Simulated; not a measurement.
# V_F (−1) in a 64-atom cell of LiTaF6 (R-3)

One charge state (−1) of a vacancy in LiTaF6 (R-3), run in a cell of 64 host atoms with 1 F taken out.

Main program and level: unnamed code; plane-wave PAW DFT, LDA; relaxation and single points of a defect supercell at fixed charge in a uniform background.

**1. Set-up**

The cell holds 63 atoms: 8 Li, 8 Ta and 47 F. Its edges and angles: a = 10.633 Å, b = 10.633 Å, c = 10.633 Å, α = 56.4°, β = 56.4°, γ = 56.4°. It derives from LiTaF6 (space group R-3). Nearest the centre at fractional (0.376, 0.565, 0.681): Ta57 at 1.89 Å, Li25 at 1.95 Å, F55 at 2.68 Å, F45 at 2.68 Å, F19 at 2.68 Å, F13 at 2.68 Å, F31 at 2.74 Å, F30 at 2.74 Å. The cell carries charge −1.

Coordinates:

```xyz
63
Lattice="5.0267 2.9022 8.9092 -5.0267 2.9022 8.9092 0.0000 -5.8043 8.9092" Properties=species:S:1:pos:R:3 pbc="T T T"
Li    0.0000    0.0000    6.6819
Ta    0.0000    0.0000    0.0000
F     0.9809   -1.2412    7.8146
F    -1.5653   -0.2289    7.8146
F     0.5844    1.4701    7.8146
F    -0.9809    1.2412    5.5492
F     1.5653    0.2289    5.5492
F    -0.5844   -1.4701    5.5492
Li    0.0000   -2.9022   11.1365
Ta    0.0000   -2.9022    4.4546
F     0.9809   -4.1433   12.2692
F    -1.5653   -3.1311   12.2692
F     0.5844   -1.4321   12.2692
F    -0.9809   -1.6610   10.0038
F     1.5653   -2.6733   10.0038
F    -0.5844   -4.3722   10.0038
Li   -2.5134    1.4511   11.1365
Ta   -2.5134    1.4511    4.4546
F    -1.5325    0.2099   12.2692
F    -4.0787    1.2222   12.2692
F    -1.9289    2.9211   12.2692
F    -3.4942    2.6923   10.0038
F    -0.9480    1.6800   10.0038
F    -3.0978   -0.0190   10.0038
Li   -2.5134   -1.4511   15.5911
Ta   -2.5134   -1.4511    8.9092
F    -1.5325   -2.6923   16.7239
F    -4.0787   -1.6800   16.7239
F    -1.9289    0.0190   16.7239
F    -3.4942   -0.2099   14.4584
F    -3.0978   -2.9211   14.4584
Li    2.5134    1.4511   11.1365
Ta    2.5134    1.4511    4.4546
F     3.4942    0.2099   12.2692
F     0.9480    1.2222   12.2692
F     3.0978    2.9211   12.2692
F     1.5325    2.6923   10.0038
F     4.0787    1.6800   10.0038
F     1.9289   -0.0190   10.0038
Li    2.5134   -1.4511   15.5911
Ta    2.5134   -1.4511    8.9092
F     3.4942   -2.6923   16.7239
F     0.9480   -1.6800   16.7239
F     3.0978    0.0190   16.7239
F     1.5325   -0.2099   14.4584
F     4.0787   -1.2222   14.4584
F     1.9289   -2.9211   14.4584
Li    0.0000    2.9022   15.5911
Ta    0.0000    2.9022    8.9092
F     0.9809    1.6610   16.7239
F    -1.5653    2.6733   16.7239
F     0.5844    4.3722   16.7239
F    -0.9809    4.1433   14.4584
F     1.5653    3.1311   14.4584
F    -0.5844    1.4321   14.4584
Li    0.0000    0.0000   20.0457
Ta    0.0000    0.0000   13.3638
F     0.9809   -1.2412   21.1785
F    -1.5653   -0.2289   21.1785
F     0.5844    1.4701   21.1785
F    -0.9809    1.2412   18.9130
F     1.5653    0.2289   18.9130
F    -0.5844   -1.4701   18.9130
```

Known beforehand: the electronic dielectric constant, 2.33, and the static one, (6.24, 6.24, 6.42), computed on the host (DFPT, LDA).

The cell's shortest repeat is 10.1 Å.

**2. Relaxing the atoms, LDA**

The atoms start from small random displacements. Forces are taken at the zone centre alone. The cell holds 1 electron more than the neutral one, with a uniform background that keeps it neutral on the whole.

A first try with fixed occupations did not converge (60 cycles in all, 16 s). This run has a Fermi–Dirac width of 0.01 eV.

The input, qm1.relax_smeared/input.yaml:

```yaml
crystal:
  lattice:
    - [2.5133515, 1.45108418, 4.45460925]
    - [-2.5133515, 1.45108418, 4.45460925]
    - [0.0, -2.90216831, 4.45460926]
  atoms:
    - { symbol: Li, position: [0.5, 0.5, 0.5] }
    - { symbol: Ta, position: [0.0, 0.0, 0.0] }
    - { symbol: F, position: [0.63733918, 0.24706807, 0.86987392] }
    - { symbol: F, position: [0.24706807, 0.86987392, 0.63733918] }
    - { symbol: F, position: [0.86987392, 0.63733918, 0.24706807] }
    - { symbol: F, position: [0.36266082, 0.75293193, 0.13012608] }
    - { symbol: F, position: [0.75293193, 0.13012608, 0.36266082] }
    - { symbol: F, position: [0.13012608, 0.36266082, 0.75293193] }
  supercell: [2, 2, 2]
  defects: [{ vacancy: 30 }]
total_charge: -1
basis:
  ecutwfc: 420
  xc_grid: 2
hamiltonian:
  xc: lda
kpoints:
  mp_grid: { grid: [1, 1, 1] }
scf:
  occupations: { method: fermi_dirac, width: 0.01 }
  max_iter: 60
output:
  forces: true
  charged_corrections: { epsilon: 2.33, static_epsilon: [6.24, 6.24, 6.42] }
relax:
  f_tol: 0.02
  max_steps: 80
  random_displacement: { seed: 5079 }
checkpoint:
  write: "../qm1.relax_smeared.run"
  compress: false
  write_wavefunctions: true
  write_every: 100000
```

Run with:

```bash
$ dft run input.yaml --threads 4 --pin off --max-ram 6594MiB --backend cpu --events-out ev --progress --plain --runs-dir out
```

Numbers of over 12 decimals in the logs are rounded to 6 here.

Log:

```text
[... repeated set-up lines and file paths are left out, and long positions are rounded to six places ...]
Engine: dft, aarch64-unknown-linux-gnu
Pseudopotentials: kind: paw
Pseudopotential: Li, paw, valence charge 3, recommended cutoff 420 eV (normal), Li.paw
Pseudopotential: Ta, paw, valence charge 13, recommended cutoff 420 eV (normal), Ta.paw
Pseudopotential: F, paw, valence charge 7, recommended cutoff 420 eV (normal), F.paw
Functional definition: SPW92
  exchange = slater_x
  correlation = pw_c
Crystal: 63 atoms, lattice volume = 779.824 Å³
Basis set: ecut = 420 eV, 15251 PW (Γ), exchange–correlation on 144×144×144 points (8 copies of the dense FFT grid, shifted against one another)
Bands: 292, of which v1, the nominal top of the filled ones, is band 229 counted from 1 (228 counted from 0)
Symmetry: 1 space group operations
k-points: 1
Non-local potential: Li, projectors of the file, l = 0: 3, l = 1: 2, l = 2: 1
Non-local potential: Ta, projectors of the file, l = 0: 3, l = 1: 2, l = 2: 2, l = 3: 1
Non-local potential: F, projectors of the file, l = 0: 2, l = 1: 2, l = 2: 1
PAW form: soft (Blöchl's): semilocal exchange-correlation on the pseudo side does not see the compensation charge
PAW frozen core: Ta, regenerated for the run's functional, and the local potential with it (the file was generated under x = pbe(κ = 0.804, μ = 0.219515), c = pbe(β = 0.066725))
PAW frozen core: F, regenerated for the run's functional, and the local potential with it (the file was generated under x = pbe(κ = 0.804, μ = 0.219515), c = pbe(β = 0.066725))
PAW one-centre angular grid: Li, 110 points (default); XC on 64 Gauss nodes
PAW one-centre angular grid: Ta, 590 points (default); XC on 64 Gauss nodes
PAW one-centre angular grid: F, 110 points (default); XC on 64 Gauss nodes
Initial density: superposition of atomic densities (neutral atoms scaled as one to the charged cell's electrons: chi_scale 0, normalization atom), corrected by the library's trained network
Initial wavefunctions: pseudopotential atomic-orbital guess
Functional: x = slater, c = lda
SCF iter   1: F=—  HF=-116444.855910 eV  |F-HF|=—  |Δ(HF+E_count)|=         —  Δρ=3.51e-2  dr2=1.43e1  ethr=1.77e-3  ⟨swp⟩=6.0  Hψ=1133  notcnv=0  defer=21
preconditioner: auto → Resta (q_TF=auto, 2.497 Å⁻¹)  ε∞=3.7  [insulator: Δε(μ)=0.237 eV  Ē_g=15.716 eV  σ=0.010 eV  W_gap=1.00  n_scr=192 (ndim 8)  ℏωp=25.9 eV  f_vac=0.156  D(μ)=0.00/eV (n_scr^D=0)  ε∞_Penn≈3.7]
SCF iter   2: F=—  HF=-116441.588213 eV  |F-HF|=—  |Δ(HF+E_count)|=    3.27e0  Δρ=1.59e-2  dr2=3.64e0  ethr=1.77e-3  ⟨swp⟩=3.0  Hψ=551  notcnv=0  defer=51
SCF iter   3: F=—  HF=-116441.069712 eV  |F-HF|=—  |Δ(HF+E_count)|=   5.19e-1  Δρ=2.96e-2  dr2=1.83e1  ethr=7.94e-4  ⟨swp⟩=3.0  Hψ=548  notcnv=0  defer=50  recentre
SCF iter   4: F=—  HF=-116441.299500 eV  |F-HF|=—  |Δ(HF+E_count)|=   2.30e-1  Δρ=1.10e-2  dr2=2.71e0  ethr=7.94e-4  ⟨swp⟩=3.0  Hψ=354  notcnv=0  defer=44
SCF iter   5: F=—  HF=-116441.144465 eV  |F-HF|=—  |Δ(HF+E_count)|=   1.55e-1  Δρ=2.77e-2  dr2=1.71e1  ethr=5.91e-4  ⟨swp⟩=3.0  Hψ=267  notcnv=0  defer=44  recentre
SCF iter   6: F=—  HF=-116441.116137 eV  |F-HF|=—  |Δ(HF+E_count)|=   2.83e-2  Δρ=8.14e-3  dr2=1.74e0  ethr=5.91e-4  ⟨swp⟩=2.0  Hψ=350  notcnv=0  defer=44
SCF iter   7: F=—  HF=-116441.078819 eV  |F-HF|=—  |Δ(HF+E_count)|=   3.73e-2  Δρ=2.23e-2  dr2=5.83e0  ethr=3.80e-4  ⟨swp⟩=3.0  Hψ=269  notcnv=0  defer=44  recentre
SCF iter   8: F=—  HF=-116440.970434 eV  |F-HF|=—  |Δ(HF+E_count)|=   1.08e-1  Δρ=7.81e-3  dr2=9.93e-1  ethr=3.80e-4  ⟨swp⟩=3.0  Hψ=344  notcnv=0  defer=39
SCF iter   9: F=—  HF=-116440.914471 eV  |F-HF|=—  |Δ(HF+E_count)|=   5.60e-2  Δρ=6.76e-3  dr2=1.01e0  ethr=2.17e-4  ⟨swp⟩=2.0  Hψ=278  notcnv=0  defer=39
SCF iter  10: F=—  HF=-116440.834028 eV  |F-HF|=—  |Δ(HF+E_count)|=   8.04e-2  Δρ=5.56e-3  dr2=5.52e-1  ethr=2.17e-4  ⟨swp⟩=2.0  Hψ=256  notcnv=0  defer=39
SCF iter  11: F=—  HF=-116440.795603 eV  |F-HF|=—  |Δ(HF+E_count)|=   3.84e-2  Δρ=4.44e-3  dr2=3.16e-1  ethr=1.21e-4  ⟨swp⟩=2.0  Hψ=354  notcnv=0  defer=39
SCF iter  12: F=—  HF=-116440.952462 eV  |F-HF|=—  |Δ(HF+E_count)|=   1.57e-1  Δρ=2.81e-2  dr2=1.76e1  ethr=6.89e-5  ⟨swp⟩=2.0  Hψ=412  notcnv=0  defer=39  recentre
SCF iter  13: F=—  HF=-116440.793422 eV  |F-HF|=—  |Δ(HF+E_count)|=   1.59e-1  Δρ=5.52e-3  dr2=5.61e-1  ethr=6.89e-5  ⟨swp⟩=2.0  Hψ=409  notcnv=0  defer=39
SCF iter  14: F=—  HF=-116440.798807 eV  |F-HF|=—  |Δ(HF+E_count)|=   5.39e-3  Δρ=4.15e-3  dr2=3.56e-1  ethr=6.89e-5  ⟨swp⟩=1.0  Hψ=253  notcnv=0  defer=39
SCF iter  15: F=—  HF=-116440.783790 eV  |F-HF|=—  |Δ(HF+E_count)|=   1.50e-2  Δρ=2.90e-3  dr2=1.65e-1  ethr=6.89e-5  ⟨swp⟩=1.0  Hψ=253  notcnv=0  defer=39
SCF iter  16: F=—  HF=-116440.786354 eV  |F-HF|=—  |Δ(HF+E_count)|=   2.56e-3  Δρ=3.17e-3  dr2=2.55e-1  ethr=3.59e-5  ⟨swp⟩=1.0  Hψ=336  notcnv=0  defer=39
SCF iter  17: F=—  HF=-116440.773770 eV  |F-HF|=—  |Δ(HF+E_count)|=   1.26e-2  Δρ=2.39e-3  dr2=1.17e-1  ethr=3.59e-5  ⟨swp⟩=1.0  Hψ=253  notcnv=0  defer=39
SCF iter  18: F=—  HF=-116440.765886 eV  |F-HF|=—  |Δ(HF+E_count)|=   7.88e-3  Δρ=2.35e-3  dr2=1.08e-1  ethr=2.55e-5  ⟨swp⟩=1.0  Hψ=253  notcnv=0  defer=39
SCF iter  19: F=—  HF=-116440.767932 eV  |F-HF|=—  |Δ(HF+E_count)|=   2.05e-3  Δρ=2.17e-3  dr2=1.09e-1  ethr=2.35e-5  ⟨swp⟩=1.0  Hψ=253  notcnv=0  defer=39
SCF iter  20: F=—  HF=-116440.764924 eV  |F-HF|=—  |Δ(HF+E_count)|=   3.01e-3  Δρ=2.13e-3  dr2=9.92e-2  ethr=2.35e-5  ⟨swp⟩=1.0  Hψ=253  notcnv=0  defer=39
SCF iter  21: F=—  HF=-116440.791190 eV  |F-HF|=—  |Δ(HF+E_count)|=   2.63e-2  Δρ=1.56e-2  dr2=5.46e0  ethr=2.17e-5  ⟨swp⟩=2.0  Hψ=265  notcnv=0  defer=39  recentre
SCF iter  22: F=—  HF=-116440.763086 eV  |F-HF|=—  |Δ(HF+E_count)|=   2.81e-2  Δρ=1.50e-3  dr2=4.56e-2  ethr=2.17e-5  ⟨swp⟩=2.0  Hψ=266  notcnv=0  defer=39
SCF iter  23: F=—  HF=-116440.760462 eV  |F-HF|=—  |Δ(HF+E_count)|=   2.62e-3  Δρ=1.01e-3  dr2=2.44e-2  ethr=9.96e-6  ⟨swp⟩=1.0  Hψ=253  notcnv=0  defer=39
SCF iter  24: F=—  HF=-116440.764730 eV  |F-HF|=—  |Δ(HF+E_count)|=   4.27e-3  Δρ=5.47e-3  dr2=6.82e-1  ethr=5.32e-6  ⟨swp⟩=2.0  Hψ=254  notcnv=0  defer=39  recentre
SCF iter  25: F=—  HF=-116440.761341 eV  |F-HF|=—  |Δ(HF+E_count)|=   3.39e-3  Δρ=1.38e-3  dr2=3.83e-2  ethr=5.32e-6  ⟨swp⟩=1.0  Hψ=253  notcnv=0  defer=39
SCF iter  26: F=—  HF=-116440.761652 eV  |F-HF|=—  |Δ(HF+E_count)|=   3.10e-4  Δρ=1.32e-3  dr2=3.92e-2  ethr=5.32e-6  ⟨swp⟩=1.0  Hψ=336  notcnv=0  defer=39
SCF iter  27: F=—  HF=-116440.761043 eV  |F-HF|=—  |Δ(HF+E_count)|=   6.08e-4  Δρ=1.17e-3  dr2=3.23e-2  ethr=5.32e-6  ⟨swp⟩=1.0  Hψ=253  notcnv=0  defer=39
[...]
[... the SCF cycles and remarks between the steps are left out from here to the last step ...]
relax step   2: F+E_penalty+E_count = -116442.41527605 eV  Δ(F+E_penalty+E_count) = -1.656e0 eV  max|allowed force component| = 1.048e0 eV/Å  Δτ_max = 0.1114 Å  (9 SCF iters, dr2 threshold 1.00e-4 eV, accepted)
relax step   3: F+E_penalty+E_count = -116442.81543432 eV  Δ(F+E_penalty+E_count) = -4.002e-1 eV  max|allowed force component| = 8.970e-1 eV/Å  Δτ_max = 0.2000 Å  (10 SCF iters, dr2 threshold 6.86e-5 eV, accepted)
relax step   4: F+E_penalty+E_count = -116442.97340956 eV  Δ(F+E_penalty+E_count) = -1.580e-1 eV  max|allowed force component| = 5.805e-1 eV/Å  Δτ_max = 0.1618 Å  (11 SCF iters, dr2 threshold 5.74e-5 eV, accepted)
relax step   5: F+E_penalty+E_count = -116443.01919736 eV  Δ(F+E_penalty+E_count) = -4.579e-2 eV  max|allowed force component| = 1.855e-1 eV/Å  Δτ_max = 0.0429 Å  (7 SCF iters, dr2 threshold 1.00e-4 eV, accepted)
relax step   6: F+E_penalty+E_count = -116443.04095969 eV  Δ(F+E_penalty+E_count) = -2.176e-2 eV  max|allowed force component| = 1.686e-1 eV/Å  Δτ_max = 0.0872 Å  (13 SCF iters, dr2 threshold 3.51e-6 eV, accepted)
relax step   7: F+E_penalty+E_count = -116443.05937073 eV  Δ(F+E_penalty+E_count) = -1.841e-2 eV  max|allowed force component| = 2.671e-1 eV/Å  Δτ_max = 0.1086 Å  (13 SCF iters, dr2 threshold 2.90e-6 eV, accepted)
relax step   8: F+E_penalty+E_count = -116443.06878048 eV  Δ(F+E_penalty+E_count) = -9.410e-3 eV  max|allowed force component| = 7.127e-1 eV/Å  Δτ_max = 0.1853 Å  (12 SCF iters, dr2 threshold 5.90e-5 eV, accepted)
relax step   9: F+E_penalty+E_count = -116443.09190565 eV  Δ(F+E_penalty+E_count) = -2.313e-2 eV  max|allowed force component| = 3.521e-1 eV/Å  Δτ_max = 0.0736 Å  (8 SCF iters, dr2 threshold 1.00e-4 eV, accepted)
relax step  10: F+E_penalty+E_count = -116443.11309920 eV  Δ(F+E_penalty+E_count) = -2.119e-2 eV  max|allowed force component| = 1.528e-1 eV/Å  Δτ_max = 0.2000 Å  (12 SCF iters, dr2 threshold 3.03e-5 eV, accepted)
relax step  11: F+E_penalty+E_count = -116443.13057540 eV  Δ(F+E_penalty+E_count) = -1.748e-2 eV  max|allowed force component| = 6.292e-2 eV/Å  Δτ_max = 0.0634 Å  (10 SCF iters, dr2 threshold 4.39e-6 eV, accepted)
relax step  12: F+E_penalty+E_count = -116443.13386839 eV  Δ(F+E_penalty+E_count) = -3.293e-3 eV  max|allowed force component| = 5.031e-2 eV/Å  Δτ_max = 0.0218 Å  (11 SCF iters, dr2 threshold 6.71e-7 eV, accepted)
relax step  13: F+E_penalty+E_count = -116443.13478143 eV  Δ(F+E_penalty+E_count) = -9.130e-4 eV  max|allowed force component| = 1.356e-2 eV/Å  Δτ_max = 0.0136 Å  (9 SCF iters, dr2 threshold 4.29e-7 eV, accepted)
iter 1 solved again at ethr=7.34e-11 eV; its pass at ethr=3.10e-3 eV (dr2=3.36e-7 eV) is discarded
SCF iter   1: F=—  HF=-116443.134782 eV  |F-HF|=—  |Δ(HF+E_count)|=         —  Δρ=4.19e-6  dr2=3.34e-7  ethr=7.34e-11  ⟨swp⟩=1.0  Hψ=810  notcnv=0  defer=38
SCF iter   2: F=—  HF=-116443.134782 eV  |F-HF|=—  |Δ(HF+E_count)|=   2.39e-9  Δρ=4.98e-6  dr2=2.62e-7  ethr=7.30e-11  ⟨swp⟩=2.0  Hψ=422  notcnv=0  defer=38
SCF iter   3: F=—  HF=-116443.134782 eV  |F-HF|=—  |Δ(HF+E_count)|=   2.30e-8  Δρ=3.17e-6  dr2=1.67e-7  ethr=5.73e-11  ⟨swp⟩=2.0  Hψ=421  notcnv=0  defer=38
SCF iter   4: F=-116443.134782 eV  HF=-116443.134782 eV  |F-HF|=7.12e-8  |Δ(HF+E_count)|=   1.79e-8  Δρ=1.96e-6  dr2=7.53e-8  ethr=2.18e-11  ⟨swp⟩=2.0  Hψ=938  notcnv=0
SCF 14 converged in 4 iterations: F = -116443.134782 eV  dr2 = 7.53e-8
relax step  14: F+E_penalty+E_count = -116443.13478163 eV  Δ(F+E_penalty+E_count) = -1.986e-7 eV  max|allowed force component| = 1.355e-2 eV/Å  Δτ_max = 0.0000 Å  (4 SCF iters, accepted)
NSCF: frozen V_eff on 1 k-points
the band table was solved once a step of the walk had ended and its energy, with any forces and stress, was formed, with the checks that follow a solve (1028 applications of the Hamiltonian). They found nothing against the state; [...]
SCF converged after 4 iterations
Free energy (F): -116443.134782 eV
Harris-Foulkes:  -116443.134782 eV  (|F-HF|=7.12e-8)
Internal energy: -116443.132157 eV  (E = F + TS)
E sigma→0 (E₀):  -116443.133469 eV
Entropy (-TS):   -0.002625 eV (-0.042 meV/atom)
Fermi energy:    6.998127 eV
--- Per-component energies (eV) ---
  E_band       = -5184.942595
  E_kinetic    = 12721.099168
  E_local      = -39992.446934  (includes V_loc(G=0)·N_el)
  E_nonlocal   = 3461.155157
  E_hartree    = 14640.327031
  E_xc         = -5466.119768
  E_vxc        = -6463.224795  (∫ρ·V_xc dr)
  E_paw        = -74158.753476  (= ΣΔE_a)
  E_vpaw       = -4192.271042  (= ΣTr[D̂ρ^β])
  E_aug_tail   = 0.095972  (compensation charges beyond the density's cutoff)
  E_ewald      = -27655.883360
  E_core_change = 7.394053  (= ΣΔE_core)
  E_smearing   = -0.002625  (= −TS)
  E_closure    = 0.000000  (closes the sum)
  E_deformation_potential = -12.179507  (in the stress; not in F)
  Σ components = -116443.134782   (vs F -116443.134782, Δ=0.00e0)
--- Forces (eV/Å), atoms counted from 1 ---
  atom   1  Li     0.00217735    -0.00187663     0.00192932
  atom   2  Ta    -0.00600072    -0.01355545    -0.00247864
  [... 10 atoms left out ...]
  atom  13  F     -0.00345920     0.00188386     0.00017716
  [... 5 atoms left out ...]
  atom  19  F      0.00458709    -0.00409255     0.00184726
  [... 5 atoms left out ...]
  atom  25  Li    -0.00196057     0.00090519     0.00198467
  [... 1 atom left out ...]
  atom  27  F      0.00312787     0.00192904     0.00267342
  [... 1 atom left out ...]
  atom  29  F      0.00252432    -0.00667447    -0.00150874
  atom  30  F     -0.00432987    -0.00233139    -0.00218279
  atom  31  F      0.00343029    -0.00299550    -0.00146101
  [... 13 atoms left out ...]
  atom  45  F     -0.00541482    -0.00270674    -0.00206404
  [... 9 atoms left out ...]
  atom  55  F     -0.00324891     0.00227948    -0.00707104
  [... 1 atom left out ...]
  atom  57  Ta     0.00495740    -0.00133574     0.00959431
  [... 6 atoms left out ...]
  max |Σ_I F_I| component: 4.68e-5 eV/Å
--- Charged-cell corrections in eV (Makov–Payne, q = -1.000 e, ε = [6.240, 6.240, 6.420]) ---
  F (periodic)     = -116443.134782  (uncorrected; the corrections below are reported, never added to it)
  E_corr1          = +0.358396  (monopole, q²α_M/2ε̄L, of the cell on which ε is isotropic)
  F Makov-Payne    = -116442.776386  (F + E_corr1; no measured alignment; for a localised charge, not one spread in a band: unchecked)
  no potential alignment in this run, which stands beside a crystal: run the host's input off dft write-host-input, and read the two finished runs by dft place-levels (neither reads a slab, a wire or a sheet, whose cell leaves a vacuum)
--- Band table (eV) ---
  k-point 0: bands = ["-65.3845", "-65.3526", "-65.2395", "-65.2271", [... 284 left out ...] "14.5925", "14.6402", "14.6939", "14.8003"]
--- Relaxed structure (14 steps of the walk, 14 accepted, 0 SCFs on fresh bases) ---
  F+E_penalty+E_count = -116443.13478163 eV   max|allowed force component| = 1.355e-2 eV/Å
  atoms:
    - { symbol: Li, position: [0.249069, 0.247185, 0.251606] }
    - { symbol: Ta, position: [0.000648, 0.002897, 0.001593] }
    [... 10 atoms left out ...]
    - { symbol: F, position: [0.464421, 0.302378, 0.623309] }
    [... 5 atoms left out ...]
    - { symbol: F, position: [0.330307, 0.641633, 0.423326] }
    [... 5 atoms left out ...]
    - { symbol: Li, position: [0.239965, 0.759581, 0.748339] }
    [... 1 atom left out ...]
    - { symbol: F, position: [0.324892, 0.614650, 0.919612] }
    [... 1 atom left out ...]
    - { symbol: F, position: [0.429025, 0.813521, 0.628577] }
    - { symbol: F, position: [0.177912, 0.877905, 0.566260] }
    - { symbol: F, position: [0.073150, 0.676364, 0.870418] }
    [... 13 atoms left out ...]
    - { symbol: F, position: [0.673174, 0.388498, 0.580913] }
    [... 9 atoms left out ...]
    - { symbol: F, position: [0.560982, 0.681890, 0.400375] }
    [... 1 atom left out ...]
    - { symbol: Ta, position: [0.523330, 0.492184, 0.478367] }
    [... 6 atoms left out ...]
```

Run time: 74 s. Hardware: 4 threads of Arm Neoverse V2, shared host; peak memory 1 GiB; 4.6 min of CPU time.

The steps of the relaxation:

| step | energy less that of the first step (eV) | largest force component (eV/Å) |
| --- | --- | --- |
| 1 | 0.0000 | 3.9231 |
| 2 | -1.6556 | 1.0479 |
| 3 | -2.0558 | 0.8970 |
| 4 | -2.2137 | 0.5805 |
| 5 | -2.2595 | 0.1855 |
| 6 | -2.2813 | 0.1686 |
| 7 | -2.2997 | 0.2671 |
| 8 | -2.3091 | 0.7127 |
| 9 | -2.3322 | 0.3521 |
| 10 | -2.3534 | 0.1528 |
| 11 | -2.3709 | 0.0629 |
| 12 | -2.3742 | 0.0503 |
| 13 | -2.3751 | 0.0136 |
| 14 | -2.3751 | 0.0136 |

The atoms that moved most (Å, from the sites as typed, ahead of the random displacement, the mean shift of all atoms taken out):

| atom | dx | dy | dz | length |
| --- | --- | --- | --- | --- |
| F35 | -0.299 | -0.185 | -0.595 | 0.691 |
| F13 | 0.226 | 0.041 | 0.116 | 0.257 |
| Ta57 | 0.152 | 0.172 | -0.054 | 0.236 |
| F55 | -0.027 | -0.148 | 0.182 | 0.236 |
| F19 | -0.037 | 0.155 | 0.162 | 0.227 |
| F45 | -0.106 | -0.079 | 0.176 | 0.220 |
| Li9 | 0.072 | 0.142 | 0.146 | 0.216 |
| F27 | 0.072 | 0.083 | -0.160 | 0.194 |

The largest force component ends at 0.0136 eV/Å, within the tolerance of 0.02 eV/Å. The energy fell by 2.38 eV, counted from the randomly displaced start.

The atoms nearest to the centre after the run:

| atom | distance (Å) |
| --- | --- |
| Li25 | 2.014 |
| Ta57 | 2.117 |
| F55 | 2.535 |
| F45 | 2.561 |
| F27 | 2.573 |
| F19 | 2.647 |
| F31 | 2.661 |
| F29 | 2.693 |
| F13 | 2.727 |

(Continued in part 2 of 2.)

[Logs are printed without paths, hosts, clocks, repeated set-up lines and the standing remarks that a program may print on its own settings, such as how far it seeks lower states.]

[Hosts, paths, dates, database ids (printed as entryN), source tags and the programs' standing remarks are cut or masked in the printed files.]

[A defect's name tells the site on which it was built; relaxed atoms can leave that site.]

[For some hosts the program warned that the k-mesh of the response run may be too coarse for force constants and the static dielectric constant; such warnings are not shown here.]
